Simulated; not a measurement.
# MgS (Fm-3m): H_i (bond centre, by S), q = +1, part 2 of 2

Aim: the structure, spin and electronic states of H_i (bond centre, by S) in MgS (Fm-3m) with charge +1. The model is a cell of 54 host atoms with 1 H put in.

Plane-wave PAW DFT, PBEsol; relaxation and single points of a defect supercell at fixed charge in a uniform background.

So far: Starting point; Relaxation, PBEsol.

**3. Single point on the relaxed structure**

Level of this step: plane-wave PAW DFT, PBEsol; single point of a charged defect supercell on the structure relaxed with PBEsol.

The relaxed structure is kept and the sampling changed to a 2×2×2 shifted mesh. This run also reports how far each state near the gap is spread.

The sampling is now a 2×2×2 shifted mesh.

The input, qp1.point/input.yaml:

```yaml
crystal:
  checkpoint: "../qp1.relax.run"
  host: checkpoint
total_charge: 1
basis:
  ecutwfc: 420
  xc_grid: 2
hamiltonian:
  xc: pbesol
kpoints:
  mp_grid: { grid: [2, 2, 2], shift: [0.5, 0.5, 0.5] }
scf:
  occupations: { method: fermi_dirac, width: 0.01 }
  max_iter: 100
output:
  forces: true
  eigenvalues: true
  charged_corrections:
    epsilon: 5.53
    static_epsilon: 14.81
    defect_position: [0.416667, 0.583333, 0.583333]
  eigenstates: { localisation: true }
  populations: true
  band_densities: [{ bands: [v1, v1] }, { bands: [c1, c1] }]
  write_density: true
  write_potential: true
  volumetric_format: npy
checkpoint:
  read: "../qp1.relax.run"
  write: "../qp1.point.run"
  compress: false
  write_wavefunctions: false
  write_every: 100000
```

Launch:

```sh
$ dft run input.yaml --threads 4 --pin off --max-ram 7536MiB --backend cpu --events-out ev --progress --plain --runs-dir out
```

Numbers of over 12 decimals in the logs are rounded to 6 here.

Log:

```text
[...]
crystal.checkpoint: the structure is that of <dir>, a `relax` run, at its step 11: its result, under pbesol at a charge of 1 e; 55 atoms read, 0 with a starting moment; crystal.structure_sha256 for this input is
[...]
Crystal: 55 atoms, lattice volume = 939.229 Å³
Basis set: ecut = 420 eV, 18197 PW (Γ), exchange–correlation on 150×150×150 points (8 copies of the dense FFT grid, shifted against one another)
Bands: 271, of which v1, the nominal top of the filled ones, is band 216 counted from 1 (215 counted from 0)
Symmetry: 1 space group operations
[...]
k-points: 4 of 8 (time reversal used)
[...]
iter 1 solved again at ethr=2.14e-5 eV; its pass at ethr=3.10e-3 eV (dr2=9.22e-2 eV) is discarded
[...]
SCF iter   6: F=-75619.977992 eV  HF=-75619.977992 eV  |F-HF|=1.12e-9  |Δ(HF+E_count)|=   1.64e-7  Δρ=2.34e-6  dr2=3.73e-8  ethr=2.31e-11  ⟨swp⟩=19.0  Hψ=9313  notcnv=0
SCF 1 converged in 6 iterations: F = -75619.977992 eV  dr2 = 3.73e-8
[...]
SCF converged after 6 iterations
Free energy (F): -75619.977992 eV
[...]
Internal energy: -75619.977992 eV  (E = F + TS)
E sigma→0 (E₀):  -75619.977992 eV
Fermi energy:    7.945331 eV
[...]
--- Forces (eV/Å), atoms counted from 1 ---
  atom   1  Mg     0.00996732    -0.00229702    -0.00015672
  atom   2  S      0.00474763    -0.01199020     0.00506309
  [... 9 atoms left out ...]
  atom  12  S      0.00370523     0.00332513     0.01314713
  [... 3 atoms left out ...]
  atom  16  S     -0.00239155    -0.01232509     0.01008217
  [... 11 atoms left out ...]
  atom  28  S     -0.06206060    -0.08036067    -0.06454341
  atom  29  Mg     0.00324402     0.00425413     0.01010834
  atom  30  S     -0.00128510     0.01347650     0.00906233
  [... 2 atoms left out ...]
  atom  33  Mg    -0.00098583     0.00829124     0.00633450
  atom  34  S      0.08199691     0.05566650     0.07747477
  atom  35  Mg     0.00558688     0.00049041    -0.00792107
  [... 11 atoms left out ...]
  atom  47  Mg    -0.00389868     0.00836935    -0.00037074
  [... 7 atoms left out ...]
  atom  55  H     -0.01174248     0.01597069    -0.01349086
  max |Σ_I F_I| component: 4.18e-6 eV/Å
--- Charged-cell corrections in eV (Makov–Payne, q = +1.000 e, ε = 5.530 of the electrons, 14.810 with the ions) ---
[...]
E_corr1          = +0.383983  (monopole, q²α_M/2εL)
  F Makov-Payne    = n/a  (the rows are of the electrons' constant alone; dft place-levels tells what screens the charge)
[...]
--- Band table (eV) ---
[...]
[... further k-points left out ...]
--- Löwdin populations: 55 sites ---
  site symbol       q [e]
     0     Mg      8.5490
     1      S      7.2766
  [... 9 atoms left out ...]
    11      S      7.2757
  [... 3 atoms left out ...]
    15      S      7.2750
  [... 11 atoms left out ...]
    27      S      6.8159
    28     Mg      8.5583
    29      S      7.2752
  [... 2 atoms left out ...]
    32     Mg      8.5593
    33      S      7.1652
    34     Mg      8.5507
  [... 11 atoms left out ...]
    46     Mg      8.5586
  [... 7 atoms left out ...]
    54      H      0.9536
  spilling = 0.009534 (of n_electrons = 432.000000)
--- Band densities, each state counted as filled ---
  window                                       electrons  max residual (eV)  cut levels
  bands: [v1, v1]                               2.000000             1.6e-9           0
  bands: [c1, c1]                               2.000000             4.8e-4           0
```

Run time: 85 s. Hardware: 4 threads of Arm Neoverse V1, shared host; peak memory 4.4 GiB.

In the SCF lines HF is the Harris–Foulkes energy and dr2 the Hartree energy of the density residual, in eV; the loop may stop once dr2 is under the threshold and the program's other checks hold. Hψ counts applications of the Hamiltonian.

Under PBEsol at a 2×2×2 shifted mesh the largest force component on this structure is 0.08 eV/Å.

States next to the filling edge at the first k-point, on the run's own zero (eigenstates.tsv). The participation number counts the atoms that a state is spread over, of 55; bands count from 0.

```csv
spin,band,energy (eV),occupation,participation,largest share on,share
both,210,6.037,2.00,29.5,S20,0.06
both,211,6.044,2.00,27.8,S36,0.06
both,212,6.147,2.00,33.3,S22,0.04
both,213,6.170,2.00,32.9,S54,0.04
both,214,6.433,2.00,32.8,S48,0.04
both,215,6.445,2.00,33.4,S20,0.04
both,216,9.815,0.00,18.1,S28,0.14
both,217,9.973,0.00,36.2,Mg35,0.05
both,218,10.103,0.00,39.7,Mg53,0.05
both,219,10.311,0.00,34.4,S28,0.08
both,220,10.354,0.00,41.6,Mg5,0.04
```

Under PBEsol at the first k-point of a 2×2×2 shifted mesh, the highest filled state is spread over 33 of 55 atoms, and the lowest empty one, 3.37 eV above it, is spread over 18 of 55 atoms.

Valence electrons by atom (Löwdin), nearest atoms first, with the excess over far atoms of the same element, which can also hold differences between inequivalent host sites (the log counts sites from 0):

```csv
atom,distance from the centre (Å),electrons,excess
H55,1.05,0.954,-
S28,1.26,6.816,-0.461
Mg35,1.54,8.551,-0.007
S34,2.75,7.165,-0.112
S16,2.87,7.275,-0.002
S30,2.88,7.275,-0.002
Mg33,2.95,8.559,0.002
S12,2.95,7.276,-0.001
```

Smooth density of the highest filled band in the ac plane at fractional y = 0.583, through the centre.

Values in units of 1e-2 Å⁻³, 13 rows by 16 columns, each cell a mean:
```
0.1 0.1 0.0 0.0 0.0 0.1 0.1 0.0 0.0 0.0 0.0 0.2 0.1 0.0 0.0 0.0
0.3 0.6 0.2 0.0 0.0 0.2 0.6 0.4 0.0 0.0 0.1 0.5 0.7 0.1 0.0 0.0
0.2 0.7 0.8 0.3 0.0 0.1 0.5 0.9 0.6 0.1 0.0 0.3 1.0 0.8 0.2 0.0
0.0 0.2 0.4 0.4 0.1 0.0 0.1 0.3 0.6 0.3 0.1 0.0 0.3 0.6 0.4 0.1
0.1 0.1 0.0 0.0 0.0 0.0 0.0 0.0 0.1 0.1 0.0 0.1 0.0 0.0 0.1 0.0
0.3 0.5 0.2 0.0 0.0 0.1 0.2 0.1 0.0 0.0 0.1 0.4 0.4 0.1 0.0 0.0
0.2 0.8 0.7 0.2 0.0 0.0 0.2 0.3 0.1 0.0 0.0 0.4 1.0 0.5 0.1 0.0
0.0 0.2 0.7 0.6 0.2 0.0 0.1 0.2 0.3 0.1 0.0 0.1 0.4 0.8 0.4 0.1
0.0 0.0 0.1 0.2 0.1 0.0 0.0 0.0 0.1 0.0 0.0 0.0 0.0 0.1 0.2 0.1
0.2 0.3 0.1 0.0 0.0 0.1 0.3 0.1 0.0 0.0 0.0 0.2 0.1 0.0 0.0 0.0
0.3 0.9 0.5 0.1 0.0 0.1 0.7 0.7 0.1 0.0 0.0 0.4 0.7 0.2 0.0 0.0
0.1 0.5 1.0 0.6 0.2 0.0 0.3 0.8 0.8 0.3 0.0 0.2 0.7 0.8 0.3 0.1
0.0 0.1 0.2 0.4 0.2 0.0 0.0 0.1 0.3 0.2 0.1 0.0 0.1 0.3 0.2 0.1
```
Columns run along a (11.0 Å), rows up along c (11.0 Å).

Smooth density of the lowest empty band in the ac plane at fractional y = 0.583, through the centre.

Ten steps, logarithmic in the rise over the least value, from '0' (0.01 × 1e-2 Å⁻³) to '9' (2.49 × 1e-2 Å⁻³), each cell a mean:
```
6665531135566654312455554321345
5666431013456654200234554320024
3455421001235553200013444310001
2233322222223343222222233321222
4443334444444433444444433233444
5555444555555554455544544334555
5555433455556654345554554324555
5555422345666664334555444322455
5555421124567765423455554321245
4555421002456777532345554310023
3445431123456678764323454310112
4444333344578877886543344322333
5555344556678997677665544344555
6666534566678999767776655345666
5666533456667888756666655324566
5555532345556776544566555422456
5555431134556665422455554421245
4555421002455654310134555420023
2344320001234554210012454320001
2233321223333344322222344322233
4444333444555543444444443234455
5555434555566654455555554335666
5565423455556664345555555324566
6555422355556654334555555323466
```
Columns run along a (11.0 Å), rows up along c (11.0 Å).

Electrostatic potential energy in the ac plane at fractional y = 0.583, through the centre. With pseudopotentials it is smooth inside the atoms' cores, unlike the true potential.

Ten even steps from '0' (-9 eV) to '9' (11 eV), each cell a mean:
```
6456899998754578999875457899998
8777899999987789999998777899999
9876789999987678999999867899999
9852268888986214899999742379999
8862016776777300488878851037887
5676435764457642477655675336765
1357878864225787787521367778763
2136899986435789998741147899975
6456899998766789999875457899998
8777899999987778999998777899999
9876789999987555789999877899999
9862258999986201378999742379999
8862015888887300168888850027887
5676435776567742367777775236765
1257878874225787778754467777864
2136899986313689999763136899975
6446899998654679999975335799998
8777899999887789999998766789999
9876789999987678999999866789999
9852258999987314799999852378999
8862016887887400478888851027888
5676335775557743477655775336765
1257878874214687787531367777764
2136899986312579998741147899975
```
Columns run along a (11.0 Å; values clipped at the 3rd and 97th percentile), rows up along c (11.0 Å).

From the caveats of place-levels on the PBEsol run of this state at a 2×2×2 shifted mesh, each cut to its opening words:

- charge +1: it parts from the run at its places by a charge that spreads by about 3.3 Å along one vector (1.6 Å or more is wide), by its potential at epsilon 5.53, taken [...]
- charge +1: its alignment with the host at atomic sites is doubtful: the cell is too small to show whether the defect's potential has decayed: take a larger one
- charge +1: the far atoms show a dipole or second moment of the defect's charge, for which the correction takes or leaves out 0.089 eV: further moments aren't read, and [...]

**4. Results**

| Item | Value |
| --- | --- |
| charge | +1 |
| total moment | none, the run has no spin polarisation |
| energy gained in the first finished relaxation of this state as set up | 3.13 eV, from the start as set up |
| largest displacement from the places given at the start | 1.05 Å |
| neighbours of H55 | S 1.43, S 2.05, Mg 2.13, Mg 2.13, Mg 3.01, Mg 3.07 Å |
| highest filled state at the first k-point | spread over 33 of 55 atoms |
| lowest empty state at the first k-point | 3.37 eV above it, spread over 18 of 55 atoms |

In words: At charge +1 the cell relaxes by 3.13 eV from its start (a figure that depends in part on that start) in its first finished relaxation; after the last one (PBEsol) atoms stand up to 1.05 Å from the places given at the start; at the first k-point the highest filled state is spread over 33 of 55 atoms and the lowest empty one lies 3.37 eV above it. place-levels (PBEsol) holds charge +1 at 0 μB, and puts (+1/0) at 2.47 eV (no change of the lowest state) above the valence top, with a gap of 2.73 eV. The energy fell by 3.133 eV from the randomly displaced start; against the sites as typed, H55 ends farthest off, by 1.05 Å, once the mean shift is taken out. H55 ends 1.05 Å from where it was put, so the defect's name tells the start alone. Against a neutral run at the same places, place-levels reads the difference in charge as wide (3.31 Å where it is widest against the cell, wide from 1.55 Å); the carrier so read can be that of either run. Keep in mind: PBEsol makes the gap too small and tends to spread out bound carriers.

[Logs are printed without paths, hosts, clocks, repeated set-up lines and the standing remarks that a program may print on its own settings, such as how far it seeks lower states.]

[Hosts, paths, dates, database ids (printed as entryN), source tags and the programs' standing remarks are cut or masked in the printed files.]

[A defect's name tells the site on which it was built; relaxed atoms can leave that site.]

[For some hosts the program warned that the k-mesh of the response run may be too coarse for force constants and the static dielectric constant; such warnings are not shown here.]
